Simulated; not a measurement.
# Sharvin conductance of Ru (P6_3/mmc), part 3 of 3

Is Ru (P6_3/mmc) a good ballistic conductor?

unnamed code; plane-wave DFT, PBE, PAW files; ballistic transport by layer matching (Landauer), zero bias.

So far. Step 5 (Current along the normal of (101)): The ballistic conductance of the lead is 1.6e15 S/m², 14 % over the 1.4e15 S/m² of the last finished run.

### 9. Transmission mesh of span 130 Å: output.transmission.kmesh = [56, 56]

This rung of the mesh ladder takes 56×56 points.

File input.yaml:

```yaml
crystal:
  lattice:
    - [2.7058, 0.0, 0.0]
    - [-1.3529, 2.3432915376, 0.0]
    - [0.0, 0.0, 4.2819]
  atoms:
    - { symbol: Ru, position: [0.6666666667, 0.3333333333, 0.25] }
    - { symbol: Ru, position: [0.3333333333, 0.6666666667, 0.75] }
hamiltonian:
  xc: pbe
scf:
  occupations: { method: fermi_dirac, width: 0.1 }
kpoints:
  mp_grid: { grid: [17, 17, 9] }
output:
  transmission:
    leads: [[0, 0]]
    kmesh: [56, 56]
    e_range: [-0.27, 0.27]
    de: 0.036
```

Run with:

```
> dft run input.yaml --threads 4 --pin off --max-ram 15360MiB --backend cpu --events-out ev --progress --plain --runs-dir out
```

Numbers of over 12 decimals in the logs are rounded to 6 here.

Output:

```text
[...]
Crystal: 2 atoms, lattice volume = 27.149 Å³
Basis set: ecut = 420 eV, 537 PW (Γ)
Bands: 20, of which v1, the nominal top of the filled ones, is band 16 counted from 1 (15 counted from 0)
Symmetry: 24 space group operations
[...]
k-points: 165 of 2601
[...]
SCF iter   1: F=—  HF=-11757.394325 eV  |F-HF|=—  |Δ(HF+E_count)|=         —  Δρ=6.47e-3  dr2=2.27e-3  ethr=1.77e-3  ⟨swp⟩=5.0  Hψ=30576  notcnv=0  defer=23
[...]
SCF iter   6: F=-11757.397283 eV  HF=-11757.397283 eV  |F-HF|=3.82e-11  |Δ(HF+E_count)|=   1.15e-7  Δρ=1.87e-6  dr2=2.83e-10  ethr=1.53e-10  ⟨swp⟩=3.8  Hψ=13199  notcnv=0
SCF 1 converged in 6 iterations: F = -11757.397283 eV  dr2 = 2.83e-10
[...]
transmission: 232 of 2320 steps passed
transmission: 464 of 2320 steps passed
[...]
transmission: 2320 of 2320 steps passed
SCF converged after 6 iterations
Free energy (F): -11757.397283 eV
[...]
Internal energy: -11757.340783 eV  (E = F + TS)
E sigma→0 (E₀):  -11757.369033 eV
Entropy (-TS):   -0.056499 eV (-28.250 meV/atom)
Fermi energy:    23.538490 eV
[...]
--- Band table (eV; the first three rows and the last of 165) ---
  k-point 0: bands = [... 12 lower, 21.1044, 21.6092, 21.6092, 22.1363, 22.1363, 24.7116, 24.7116, 24.8193, ... 4 higher]
  k-point 1: bands = [... 12 lower, 21.0356, 21.5275, 21.5275, 22.3272, 22.3272, 24.3577, 24.7193, 24.7193, ... 4 higher]
  k-point 2: bands = [... 12 lower, 20.8582, 21.3211, 21.3211, 22.7703, 22.7703, 23.2794, 24.6990, 24.6990, ... 4 higher]
  k-point 164: bands = [... 12 lower, 20.7747, 20.8361, 22.2797, 22.5392, 24.7292, 24.8241, 31.5696, 31.6022, ... 4 higher]
--- Transmission ---
  basis      : 55 plane waves across, 8 finite elements along
  points     : 290, standing for a mesh of 56 x 56
[...]
crystal 0  : Ru2, at the sites [0, 0], period 4.2819 Å: whole cells are its period
[...]
filled         : 2.3 meV over the level at which it is neutral
    channels       : 1.339286e0 a spin
[...]
slowest decay  : 0.0312 /Å at (0.3036, 0.0000)
```

Elapsed: 84 s, on 4 threads of Arm Neoverse V1, shared host; peak memory 0.36 GiB.

This step gave:

* free energy: -11757.3973 eV
* energy at zero smearing: -11757.3690 eV
* cell area: 6.340 Å²
* ballistic conductance of the lead: 1.67e15 S/m²
* estimated errors of the lead's conductance: 0, 1.7, 0.1 % (band edges, k-mesh, distance from neutral)
* lead conductance per cell: 1.367 G₀

Per spin. Open channels, zone mean, lead against energy, zero at the Fermi level:

```tsv
energy (eV)	open channels, zone mean, lead
-0.270	1.48
-0.234	1.45
-0.198	1.42
-0.162	1.41
-0.126	1.39
-0.090	1.42
-0.054	1.39
-0.018	1.39
0.018	1.34
0.054	1.33
0.090	1.37
0.126	1.37
0.162	1.36
0.198	1.32
0.234	1.34
0.270	1.33
```

Open channels over k1 and k2. At -0.0180 eV from the Fermi level (the log's summary may quote the solved energy on the other side of it).

Ten even steps from '_' (0.00) to '@' (3.00), each cell a mean:
```
@@@@@@**------..::..----==@@@@@@@@##--------------------++@@
%%@@@@@@==--::________::--++@@@@@@##------------------------
--++##%%==--..____________--==%%%%++------------------------
------------::..::::::::....==------------------------------
--::......::++******************--....::::::----------------
==________::##******************##--..______----------------
--________--##********************##++::______..------------
----..____--##**********************##**--..__..------------
------..__::##**************************##==..__::----------
@@%%**--::::##************%%@@####********##++..----**@@@@@@
@@@@@@%%==--**************%%@@@@@@**********##**----%%@@@@@@
@@@@@@@@++----**##**********@@@@@@##**********%%==----##@@@@
######**----....++##**********####************%%==__..--==##
------------..__..==**************************%%==::__..----
--------------______--**##********************%%==::____..--
--------------::______::++##******************%%==::______::
------------------________--##################%%==________::
----------------------::::::==++++++++++++++++++--::::::----
----------------------------==--::__........____----====----
------------------------==@@@@@@==--..__________::--%%@@%%**
%%==--------------------==@@@@@@@@==--::______..----**@@@@@@
@@@@++------------------==@@@@@@@@##------::--::------**@@@@
```
Columns: k1 (b1) from -0.5 to 0.482; rows upwards: k2 (b2) from -0.5 to 0.482.

K parallel (0, 0); listed up to 1.5 Å⁻¹. Im kz of the slowest decaying states against energy, zero at the Fermi level:

```tsv
energy (eV)	decay 1 (Å⁻¹)	decay 2 (Å⁻¹)	decay 3 (Å⁻¹)
-0.270	0.483	0.713	-
-0.234	0.484	0.718	-
-0.198	0.485	0.722	-
-0.162	0.485	0.726	-
-0.126	0.485	0.730	-
-0.090	0.485	0.735	-
-0.054	0.485	0.739	1.50
-0.018	0.485	0.743	1.49
0.018	0.484	0.747	1.49
0.054	0.484	0.751	1.49
0.090	0.483	0.755	1.48
0.126	0.482	0.759	1.48
0.162	0.481	0.763	1.48
0.198	0.479	0.767	1.47
0.234	0.478	0.771	1.47
0.270	0.476	0.775	1.47
```

### 10. Conductance against the mesh

This step: plane-wave DFT, PBE, PAW files; ballistic transport by layer matching (Landauer), zero bias; conductance against the mesh across the current.

Table of ballistic conductance of the lead by span of the mesh:

```tsv
span of the mesh (Å)	ballistic conductance of the lead (S/m²)
20.0	1.7e15
40.0	1.7e15
80.0	1.7e15
130.0	1.7e15
```

### 11. Summary of results

```yaml
sharvin_conductance_along_the_normal_of_001: 1.7e15 S/m²
sharvin_conductance_along_the_normal_of_100: 1.4e15 S/m²
sharvin_conductance_along_the_normal_of_101: 1.6e15 S/m²
dos_at_the_fermi_level_per_atom: 0.810 states/eV an atom
r_m_s_fermi_speed: 7.0e5 m/s
resistivity_x_relaxation_time: 6.3e-22 Ω m s
```

In words: Ru (P6_3/mmc) conducts ballistically at 1.4 to 1.7×10¹⁵ S/m², above copper's free-electron value, G0 k_F²/4π = 1.14×10¹⁵ S/m² for k_F = 1.36 Å⁻¹. The mean over these directions is 1.6×10¹⁵ S/m²; for a spherical Fermi surface 3/(4 G/A) would give ρλ = 4.8×10⁻¹⁶ Ω m², and narrow wires want a small ρλ. The best direction conducts 17 % more than the worst, well beyond the error estimate of up to 3.9 % for each. This Fermi surface has several sheets, so the spherical formula is a guide alone. With the measured resistivity, 7.1 µΩ cm at 273 K (CRC Handbook of Chemistry and Physics, 84th ed., 2003, Electrical Resistivity of Pure Metals), ρτ gives a relaxation time of 8.9 fs and a mean free path near 6.3 nm. A ballistic conductance counts channels; it says nothing of how often electrons scatter.

[Logs are printed without paths, hosts, clocks, repeated set-up lines and the standing remarks that a program may print on its own settings, such as how far it seeks lower states.]

[Hosts, paths, dates, database ids (printed as entryN), source tags and the programs' standing remarks are cut or masked in the printed files.]
